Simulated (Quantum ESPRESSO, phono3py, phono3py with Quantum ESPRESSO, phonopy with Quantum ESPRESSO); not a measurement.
# SrCl2 (Fm-3m): thermal conductivity from displaced supercells

How well does the lattice of SrCl2 conduct heat, and how do the transport settings change the answer?

What experiment has found for this phase:
- thermal conductivity 2.3 W/m/K near room temperature (given in “Predicting the lattice thermal conductivity of solids by solving the Boltzmann transport equation: AFLOW - AAPL an automated, accurate and efficient framework”, 2017, arXiv:1611.05481)

Method: DFT PBE, scalar-relativistic, plane waves, GBRV ultrasoft pseudopotentials, in the first sound run; inputs show where later runs differ, in Quantum ESPRESSO 7.5 and phono3py 4.10.0.

Most raw output is cut from this account.

### Step 1. The starting structure

The structure is cubic, space group Fm-3m (No. 225). Conventional cell: a = 6.977 Å, b = 6.977 Å, c = 6.977 Å, α = 90.00°, β = 90.00°, γ = 90.00°. Nearest to Sr lie 8 Cl at 3.02 Å. Cl has 4 Sr at 3.02 Å nearest. Farther neighbours and most contacts between anions are not listed.

### Step 2. A first coarse run

Before spending time, one coarse run tells the gap and the pressure of the starting cell.

Input file probe.in:

```
&CONTROL
  calculation = 'scf'
  prefix      = 'x'
  outdir      = './tmp'
  pseudo_dir  = './pseudo'
  tprnfor     = .true.
  tstress     = .true.
  verbosity   = 'high'
/
&SYSTEM
  ibrav       = 0
  nat         = 3
  ntyp        = 2
  ecutwfc     = 40.0
  ecutrho     = 240.0
  occupations = 'smearing'
  smearing    = 'gaussian'
  degauss     = 0.01
/
&ELECTRONS
  conv_thr         = 1.0d-07
  mixing_beta      = 0.7
  electron_maxstep = 100
/
ATOMIC_SPECIES
 Sr     87.6200  Sr.upf
 Cl     35.4500  Cl.upf
CELL_PARAMETERS angstrom
     0.000000000    3.488350000    3.488350000
     3.488350000    0.000000000    3.488350000
     3.488350000    3.488350000    0.000000000
ATOMIC_POSITIONS crystal
 Sr     0.000000000   0.000000000   0.000000000
 Cl     0.250000000   0.250000000   0.250000000
 Cl     0.750000000   0.750000000   0.750000000
K_POINTS automatic
 4 4 4 0 0 0
```

The run is started by

```sh
OMP_NUM_THREADS=1 mpirun -n 8 pw.x -nk 8 -in probe.in > probe.out
```

Elapsed: 2.8 s, on 8 MPI ranks of Arm Neoverse V2, shared host; 21 s of CPU time.

A gap read on the k-mesh alone can miss the band edges.

This step gave:

```
volume per atom   : 28.30 Å³
pressure          : 0.9620 GPa
gap on the k-mesh : 5.344 eV
```

The start is under 0.96 GPa at this level and looks like an insulator or semiconductor on this mesh.

### Step 3. Relaxation

The vibrations must be taken about the equilibrium of this functional, not about the starting cell, so the structure is relaxed.

Input file relax.in:

```
&CONTROL
  calculation   = 'vc-relax'
  prefix        = 'x'
  outdir        = './tmp'
  pseudo_dir    = './pseudo'
  tprnfor       = .true.
  tstress       = .true.
  forc_conv_thr = 2.0d-05
  etot_conv_thr = 1.0d-07
  nstep         = 40
/
&SYSTEM
  ibrav       = 0
  nat         = 3
  ntyp        = 2
  ecutwfc     = 40.0
  ecutrho     = 240.0
  occupations = 'fixed'
  nbnd        = 14
/
&ELECTRONS
  conv_thr         = 1.0d-11
  mixing_beta      = 0.7
  electron_maxstep = 100
/
&IONS
/
&CELL
  press_conv_thr = 0.1
/
ATOMIC_SPECIES
 Sr     87.6200  Sr.upf
 Cl     35.4500  Cl.upf
CELL_PARAMETERS angstrom
     0.000000000    3.488350000    3.488350000
     3.488350000    0.000000000    3.488350000
     3.488350000    3.488350000    0.000000000
ATOMIC_POSITIONS crystal
 Sr     0.000000000   0.000000000   0.000000000
 Cl     0.250000000   0.250000000   0.250000000
 Cl     0.750000000   0.750000000   0.750000000
K_POINTS automatic
 6 6 6 0 0 0
```

The run is started by

```sh
OMP_NUM_THREADS=1 mpirun -n 8 pw.x -nk 8 -in relax.in > relax.out
```

Elapsed: 18 s, on 8 MPI ranks; 2.4 min of CPU time.

Step by step:

```
step  energy less that of the first step (eV)  largest force (eV/Å)  volume (Å³)
   1                                   0.0000                0.0000        84.90
   2                                  -0.0023                0.0000        85.31
   3                                  -0.0042                0.0000        85.77
   4                                  -0.0061                0.0000        86.47
   5                                  -0.0068                0.0000        87.18
   6                                  -0.0068                0.0000        87.20
   7                                  -0.0070                0.0000        87.20
```

```
conventional cell, symmetrised  before  after  change
                         a (Å)   6.977  7.039  +0.9 %
                         b (Å)   6.977  7.039  +0.9 %
                         c (Å)   6.977  7.039  +0.9 %
              volume (Å³/atom)   28.30  29.07  +2.7 %
```

Final coordinates:

```
Sr Cl
1.0
     0.00000    3.51962    3.51962
     3.51962    0.00000    3.51962
     3.51962    3.51962    0.00000
Sr Cl
1 2
Direct
  0.00000 0.00000 0.00000
  0.25000 0.25000 0.25000
  0.75000 0.75000 0.75000
```

Numbers from this step:

* volume per atom: 29.07 Å³
* pressure: 0.005 GPa
* gap on the k-mesh: 5.240 eV

After the last step pw.x solved the final cell once more on a basis chosen for it, which moves the energy without moving the atoms.

### Step 4. Ground state at this cell

A tight ground state at this cell gives the energy of this member; its pressure is the stress at this cutoff, which can carry an offset from the finite basis.

Input file scf.in:

```
&CONTROL
  calculation = 'scf'
  prefix      = 'x'
  outdir      = './tmp'
  pseudo_dir  = './pseudo'
  tprnfor     = .true.
  tstress     = .true.
/
&SYSTEM
  ibrav       = 0
  nat         = 3
  ntyp        = 2
  ecutwfc     = 40.0
  ecutrho     = 240.0
  occupations = 'fixed'
  nbnd        = 14
/
&ELECTRONS
  conv_thr         = 1.0d-12
  mixing_beta      = 0.7
  electron_maxstep = 100
/
ATOMIC_SPECIES
 Sr     87.6200  Sr.upf
 Cl     35.4500  Cl.upf
CELL_PARAMETERS angstrom
     0.000000000    3.519622875    3.519622875
     3.519622875    0.000000000    3.519622875
     3.519622875    3.519622875    0.000000000
ATOMIC_POSITIONS crystal
 Sr     0.000000000   0.000000000   0.000000000
 Cl     0.250000000   0.250000000   0.250000000
 Cl     0.750000000   0.750000000   0.750000000
K_POINTS automatic
 8 8 8 0 0 0
```

The run is started by

```sh
OMP_NUM_THREADS=1 mpirun -n 8 pw.x -nk 8 -in scf.in > scf.out
```

The job ended after 7 s (8 MPI ranks; 53 s of CPU time).

Numbers from this step:

```
pressure : 0.004 GPa
```

On a basis chosen for the relaxed cell the pressure is 0.004 GPa, small enough for phonons.

### Step 5. Born charges and dielectric tensor

In a polar crystal the Born charges and ε∞ give the long-range dipole term that a finite supercell misses. They are those of this k-mesh and were not tested on a denser one; where the gap is small they converge slowly, and the LO modes with them.

Input file ph.in:

```
phonons
&INPUTPH
  prefix = 'x'
  outdir = './tmp'
  fildyn = 'x.dyn'
  tr2_ph = 1.0d-18
  epsil  = .true.
/
0.000000000 0.000000000 0.000000000
```

scf.in is that of step 4.

The run is started by

```sh
OMP_NUM_THREADS=1 mpirun -n 8 ph.x -nk 8 -in ph.in > ph.out
```

Run time: 2.7 min. Hardware: 8 MPI ranks.

ε∞:

```
2.88 0.00 0.00
0.00 2.88 0.00
0.00 0.00 2.88
```

Born charge (rows field, columns displacement), before the sum rule (e), principal values of the symmetric part by kind of site:

```
atom  atoms with these values    low  middle   high   mean
 Sr1                        1   2.50    2.50   2.50   2.50
 Cl2                        2  -1.25   -1.25  -1.25  -1.25
```

In full for Cl2:

```
-1.25  0.00  0.00
 0.00 -1.25  0.00
 0.00  0.00 -1.25
```

The Born charges sum to zero within 0.0012 e; the rest is removed before use. Acoustic frequencies in this log differ from zero by the error of the sum rule, which ph.x does not impose.

### Step 6. A displaced supercell, displacement 0.02 Å, order of constants 2

One atom (for the harmonic constants) or a pair of atoms (for the cubic ones) is moved by a few hundredths of an ångström; the forces on all atoms give a column of force constants. The threshold is tight because the forces are small.

System of this step: SrCl2. The structure is orthorhombic, space group Imm2 (No. 44). Conventional cell: a = 9.955 Å, b = 14.078 Å, c = 9.955 Å, α = 90.00°, β = 90.00°, γ = 90.00°. Nearest to Sr lie 8 Cl at 3.03 to 3.06 Å. Nearest to Sr lie 8 Cl at 3.05 Å. Nearest to Cl lie 4 Sr at 3.03 to 3.05 Å. Farther neighbours and most contacts between anions are not listed.

Input file disp-00001.in:

```
&CONTROL
  calculation = 'scf'
  prefix      = 'x'
  outdir      = './tmp'
  pseudo_dir  = './pseudo'
  tprnfor     = .true.
  disk_io     = 'none'
/
&SYSTEM
  ibrav       = 0
  nat         = 24
  ntyp        = 2
  ecutwfc     = 40.0
  ecutrho     = 240.0
  occupations = 'fixed'
  nbnd        = 98
/
&ELECTRONS
  conv_thr         = 1.0d-11
  mixing_beta      = 0.7
  electron_maxstep = 100
/
ATOMIC_SPECIES
 Sr     87.6200  Sr.upf
 Cl     35.4500  Cl.upf
CELL_PARAMETERS angstrom
     0.000000000    7.039245750    7.039245750
     7.039245750    0.000000000    7.039245750
     7.039245750    7.039245750    0.000000000
ATOMIC_POSITIONS crystal
 Sr     0.002009041   0.000000000   0.000000000
 Sr     0.500000000   0.000000000   0.000000000
 Sr     0.000000000   0.500000000   0.000000000
 Sr     0.500000000   0.500000000   0.000000000
 Sr     0.000000000   0.000000000   0.500000000
 Sr     0.500000000   0.000000000   0.500000000
 Sr     0.000000000   0.500000000   0.500000000
 Sr     0.500000000   0.500000000   0.500000000
 Cl     0.125000000   0.125000000   0.125000000
 Cl     0.625000000   0.125000000   0.125000000
 Cl     0.125000000   0.625000000   0.125000000
 Cl     0.625000000   0.625000000   0.125000000
 Cl     0.125000000   0.125000000   0.625000000
 Cl     0.625000000   0.125000000   0.625000000
 Cl     0.125000000   0.625000000   0.625000000
 Cl     0.625000000   0.625000000   0.625000000
 Cl     0.375000000   0.375000000   0.375000000
 Cl     0.875000000   0.375000000   0.375000000
 Cl     0.375000000   0.875000000   0.375000000
 Cl     0.875000000   0.875000000   0.375000000
 Cl     0.375000000   0.375000000   0.875000000
 Cl     0.875000000   0.375000000   0.875000000
 Cl     0.375000000   0.875000000   0.875000000
 Cl     0.875000000   0.875000000   0.875000000
K_POINTS automatic
 2 2 2 0 0 0
```

The run is started by

```sh
OMP_NUM_THREADS=1 mpirun -n 4 pw.x -nk 4 -in disp-00001.in > disp-00001.out
```

Wall time 5.3 min (4 MPI ranks).

Numbers from this step:

| Quantity | Value |
| --- | --- |
| gap on the k-mesh | 5.239 eV |

At this level the gap is 5.24 eV on the k-mesh of the self-consistent run, which can miss the band edges.

### Step 7. Harmonic constants from the forces

This step: DFT PBE, scalar-relativistic, plane waves, GBRV ultrasoft pseudopotentials (phonopy with Quantum ESPRESSO 4.10.0 / 7.5).

Run time: 5.6 min. Hardware: 8 threads.

Numbers from this step:

```yaml
point_group: m-3m
highest_frequency: 216.9 cm⁻¹
debye_temperature_from_the_second_moment: 248 K
lowest_frequency_on_the_path: 0 cm⁻¹
zero_point_energy: 0.07024 eV/cell
```

Phonopy, LO-TO term from ph.x's tensors. The phonon branches at the labelled points (cm⁻¹):

```
    point  branch 1  branch 2  branch 3  branch 4  branch 5  branch 6  branch 7  branch 8  branch 9
        Γ         0         0         0       126       126       171       171       171       217
  halfway        45        45        99       112       112       131       176       176       211
        X        62        76        76        90        90       145       178       178       201
  halfway        65        76        82        94        95       141       176       177       199
        U        74        75        97       105       107       130       171       175       194
jump to K        74        75        97       105       107       130       171       175       194
  halfway        52        61        90       112       142       150       156       176       196
        Γ         0         0         0       126       126       171       171       171       217
  halfway        48        48        75       130       130       164       164       165       199
        L        65        65       120       146       146       147       147       161       169
  halfway        71        86       103       113       121       146       149       180       183
        W        78        81        82       111       111       145       145       189       189
  halfway        68        78        87        88       108       137       169       181       197
        X        62        76        76        90        90       145       178       178       201
```

Phonopy on the run's constants, 15x15x15 mesh, Gaussian sigma 2.0 cm⁻¹. Modes against wavenumber; read off at these points; values in 1/cm⁻¹/cell:

```
wavenumber (cm⁻¹)       Cl       Sr
             -5.0   2.7e-6   2.7e-6
              0.0   7.0e-5   9.0e-5
              5.0   1.9e-6   3.7e-6
             10.0   1.6e-4   2.1e-4
             15.0   6.5e-4   8.4e-4
             20.0   7.3e-4   9.7e-4
             25.0  0.00178  0.00248
             30.0  0.00177  0.00257
             35.0  0.00327  0.00508
             40.0  0.00371  0.00614
             45.0  0.00522   0.0093
             50.0  0.00595   0.0120
             55.0  0.00805   0.0178
             60.0  0.00978   0.0248
             65.0   0.0167   0.0445
             70.0   0.0204   0.0561
             74.0   0.0243   0.0608
             75.0   0.0249   0.0582
             80.0   0.0306   0.0296
             81.7   0.0316   0.0232
             85.0   0.0280   0.0166
             90.0   0.0200  0.00817
             95.0   0.0271   0.0148
            100.0   0.0312   0.0204
            105.0   0.0420   0.0321
            110.0   0.0438   0.0315
            115.0   0.0432   0.0391
            118.3   0.0467   0.0453
            120.0   0.0438   0.0434
            125.0   0.0403   0.0245
            130.0   0.0393   0.0213
            135.0   0.0402   0.0169
            140.0   0.0422   0.0105
            145.0   0.0361  0.00517
            150.0   0.0389  0.00285
            155.0   0.0418  0.00223
            160.0   0.0400  0.00181
            165.0   0.0477  0.00183
            170.0   0.0699  0.00192
            175.0    0.102  0.00306
            176.4    0.106  0.00344
            180.0   0.0743  0.00285
            185.0   0.0487  0.00299
            190.0   0.0455  0.00447
            195.0   0.0342  0.00455
            200.0   0.0259  0.00515
            205.0   0.0127  0.00493
            210.0  0.00641   0.0037
            215.0  0.00246  0.00174
            220.0   1.1e-4   8.2e-5
            225.0        0        0
```

Harmonic. Thermo, by row:

```
T (K)  F_vib (meV/atom)  S (J/mol-atom/K)  C_V (J/mol-atom/K)
    0             23.41                 0                   0
   50             22.62             5.148                10.2
  100             17.25             15.39               18.86
  150              7.02             23.71               21.88
  200             -7.01              30.2               23.14
  250            -24.06             35.44               23.76
  300            -43.59              39.8               24.11
  350             -65.2             43.53               24.32
  400            -88.62             46.79               24.46
  450            -113.6             49.68               24.56
  500            -140.1             52.27               24.63
  550            -167.8             54.62               24.68
  600            -196.6             56.77               24.73
  650            -226.6             58.75               24.76
  700            -257.5             60.59               24.78
  750            -289.4              62.3                24.8
  800            -322.1              63.9               24.82
  850            -355.6              65.4               24.83
  900            -389.8             66.82               24.84
  950            -424.8             68.17               24.85
 1000            -460.5             69.44               24.86
```

No LO-TO term. The modes at Γ (shares of kinetic energy by element, %):

```
mode  frequency (cm⁻¹)  symmetry  Sr %  Cl %
   1               0.0       T1u    55    45
   2               0.0       T1u    55    45
   3               0.0       T1u    55    45
   4             125.9       T1u    45    55
   5             125.9       T1u    45    55
   6             125.9       T1u    45    55
   7             171.0       T2g     0   100
   8             171.0       T2g     0   100
   9             171.0       T2g     0   100
```

Displacements in mode 6 (125.9 cm⁻¹), the largest set to 1:
```
Sr1  0.13  0.63  0.81
Cl2 -0.16 -0.78 -1.00
Cl3 -0.16 -0.78 -1.00
```

Displacements in mode 9 (171.0 cm⁻¹), the largest set to 1:
```
Sr1  0.00  0.00  0.00
Cl2 -0.04 -0.49 -1.00
Cl3  0.04  0.49  1.00
```

No mode is imaginary beyond numerical noise along the path.

The time given is that of the 2 pw.x runs on displaced cells behind this step.

### Step 8. Forces on a displaced cell, displacement 0.03 Å, order of constants 3

This step: DFT PBE, scalar-relativistic, plane waves, GBRV ultrasoft pseudopotentials (Quantum ESPRESSO 7.5).

disp-00001.in, as its differences from that of step 6:

```diff
@@ -30,3 +30,3 @@
 ATOMIC_POSITIONS crystal
- Sr     0.002009041   0.000000000   0.000000000
+ Sr     0.003013562   0.000000000   0.000000000
  Sr     0.500000000   0.000000000   0.000000000
```

The run is started by

```sh
OMP_NUM_THREADS=1 mpirun -n 2 pw.x -nk 2 -in disp-00001.in > disp-00001.out
```

Wall time 7.9 min (2 MPI ranks).

### Step 9. A displaced supercell, displacement 0.03 Å, order of constants 3

disp-00002.in, as its differences from disp-00001.in of step 8:

```diff
@@ -30,3 +30,3 @@
 ATOMIC_POSITIONS crystal
- Sr     0.003013562   0.000000000   0.000000000
+ Sr     0.000000000   0.000000000   0.000000000
  Sr     0.500000000   0.000000000   0.000000000
@@ -38,3 +38,3 @@
  Sr     0.500000000   0.500000000   0.500000000
- Cl     0.125000000   0.125000000   0.125000000
+ Cl     0.128013562   0.125000000   0.125000000
  Cl     0.625000000   0.125000000   0.125000000
```

The run is started by

```sh
OMP_NUM_THREADS=1 mpirun -n 2 pw.x -nk 2 -in disp-00002.in > disp-00002.out
```

Wall time 8.2 min (2 MPI ranks); 15 min of CPU time.

### Step 10. Third-order constants from the forces

This step: DFT PBE, scalar-relativistic, plane waves, GBRV ultrasoft pseudopotentials (phono3py with Quantum ESPRESSO 4.10.0 / 7.5).

Run time: 1.9 h. Hardware: 8 threads; 15 h of CPU time.

Numbers from this step:

```yaml
displaced_cells_third_order: 56
dipole_term: dipole
```

Distinct triplets, nearest first. Third order norms, by row:

```
   sites  side 1 (Å)  side 2 (Å)  side 3 (Å)  norm of the 27 components (eV/Å³)
Cl-Cl-Cl           0           0           0                              12.83
Sr-Sr-Cl           0        3.05        3.05                              5.746
Sr-Cl-Cl           0        3.05        3.05                              5.559
Sr-Cl-Cl        3.05        3.05        3.52                              0.097
Cl-Cl-Cl           0        3.52        3.52                              1.799
```

The time given is that of the 56 pw.x runs on displaced cells behind this step.

[end of part 1 of 3]

[Logs are printed without paths, hosts, clocks, repeated set-up lines and the standing remarks that a program may print on its own settings, such as how far it seeks lower states.]

[Hosts, paths, dates, database ids (printed as entryN), source tags and the programs' standing remarks are cut or masked in the printed files.]

[A step with changed settings may run another functional than the one named; its input shows which.]

[Of the runs on displaced cells, only some may be shown.]
